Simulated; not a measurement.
Computed results, one entry a study.

```
ZnS (F-43m): relaxing the cell for a phonon run
1.0
     0.00000    2.72180    2.72180
     2.72180    0.00000    2.72180
     2.72180    2.72180    0.00000
Zn S
1 1
Direct
  0.25000 0.25000 0.25000
  0.00000 0.00000 0.00000
# method: DFT PBE, scalar-relativistic, plane waves, PAW
# program: unnamed code
# settings of one run: cutoff 420 eV, 12×12×12 k-mesh, fixed occupations
# cost: 3 runs, 9.3 s in all on 4 threads of Arm Neoverse V2, shared host (the runs of this entry)
# notes: The database entry behind the starting cell differs from later determinations by our own check (about 0.1 % short).
# space group after relaxation (within 0.01 Å): F-43m
# lattice constant a: 5.444 Å
# lattice constant b: 5.444 Å
# lattice constant c: 5.444 Å
# volume per atom: 20.2 Å³
# gap on the k-mesh: 2.01 eV
```

[Logs are printed without paths, hosts, clocks, repeated set-up lines and the standing remarks that a program may print on its own settings, such as how far it seeks lower states.]

[Hosts, paths, dates, database ids (printed as entryN), source tags and the programs' standing remarks are cut or masked in the printed files.]
